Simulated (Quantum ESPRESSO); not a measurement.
## Zr (Zirconium): vibrational entropy S against temperature, fitted and tested on a withheld row

System: Zr (Zirconium), 2 Zr in the cell, space group P6_3/mmc. Cell as run: a = 3.187, b = 3.187, c = 5.112 Å, angles 90.0, 90.0, 120.0°, 2 atoms. From the study “Zr (Zirconium): from the cell to the phonon bands”.

Method: DFT PBEsol, scalar-relativistic, plane waves, PseudoDojo norm-conserving pseudopotentials (Quantum ESPRESSO 7.5). Settings shared by all rows: cutoff 66 Ry, 15×15×8 k-mesh, Marzari-Vanderbilt occupations, smearing width 0.02 Ry, 3×3×2 q-mesh, acoustic sum rule “crystal”, DOS mesh 16×16×9. These are harmonic frequencies at zero temperature: anharmonic shifts and linewidths and thermal expansion are left out.

Harmonic thermodynamic functions per atom, summed over the density of states scaled to three modes an atom; melting is ignored.

Computed values, one withheld:

```csv
temperature (K),vibrational entropy S (J/mol-atom/K)
0,0.00
50,4.75
100,14.82
200,29.57
300,39.16
400,46.16
500,?
600,56.13
700,59.95
800,63.26
900,66.19
1000,68.81
```

**Question.** Choose a law, fit it, and give the withheld vibrational entropy S (temperature = 500 K).

**Law.** At high temperature the harmonic entropy is S = 3R [ln(T/θ₀) + 1] + b/T², with kθ₀ the geometric mean of ħω, so S − 3R ln T is a straight line in 1/T² (3R = 24.943 J/(mol K), T in K). Only rows from 300 K up are used. In symbols, S − 3R ln T = c0 + c1 (10⁴/T²), with vibrational entropy S in J/mol-atom/K.

**Fit.** Least squares on 7 rows: the means are 0.0371096 for 10⁴/T² and -103.392 for S − 3R ln T; the sums about the means are Sxx = 0.00829651 and Sxy = 0.0316936. So c1 = Sxy/Sxx = 3.8201 and c0 = -103.392 − c1 × 0.0371096 = -103.533.

```csv
temperature (K),10⁴/T²,S − 3R ln T,computed,fit,computed − fit
300,0.11111,-103.1117,39.16,39.163,-0.003
400,0.0625,-103.2875,46.16,46.153,0.007
600,0.027778,-103.4312,56.13,56.134,-0.004
700,0.020408,-103.4562,59.95,59.951,-0.001
800,0.015625,-103.4769,63.26,63.264,-0.004
900,0.012346,-103.4849,66.19,66.189,0.001
1000,0.01,-103.4929,68.81,68.808,0.002
```

The intercept is 3R (1 − ln θ₀), so θ₀ = exp(1 − c0/3R) = 173 K, or 120 cm⁻¹.

**Prediction.** At temperature = 500 K, 10⁴/T² = 0.04, the fit gives S − 3R ln T = -103.3802, so the law predicts 51.633 J/mol-atom/K. The computed value is 51.63 J/mol-atom/K, within one unit of its last digit of the prediction. The row lies between fitted rows, so this is an interpolation.

Measured cost of this study's runs, whether or not they are used above (PBEsol, Zr, 2 atoms, k-mesh 15×15×8, cutoff 66 Ry, q-mesh 3×3×2), on shared hosts:

| program | run | hardware | wall time |
| --- | --- | --- | --- |
| Quantum ESPRESSO's ph.x | phonons by linear response | 4 MPI ranks of Arm Neoverse V1 | 1.7 h |
| Quantum ESPRESSO's matdyn.x | phonon density of states, Eliashberg function | 1 thread of Arm Neoverse V1 | 25 s |

Each time is that of one step. Some steps read the files of earlier runs, which need not all be listed here.

[Host names and launcher messages were left out of these logs when they were recorded.]

[Logs are printed without paths, hosts, clocks, repeated set-up lines and the standing remarks that a program may print on its own settings, such as how far it seeks lower states.]

[Hosts, paths, dates, database ids (printed as entryN), source tags and the programs' standing remarks are cut or masked in the printed files.]
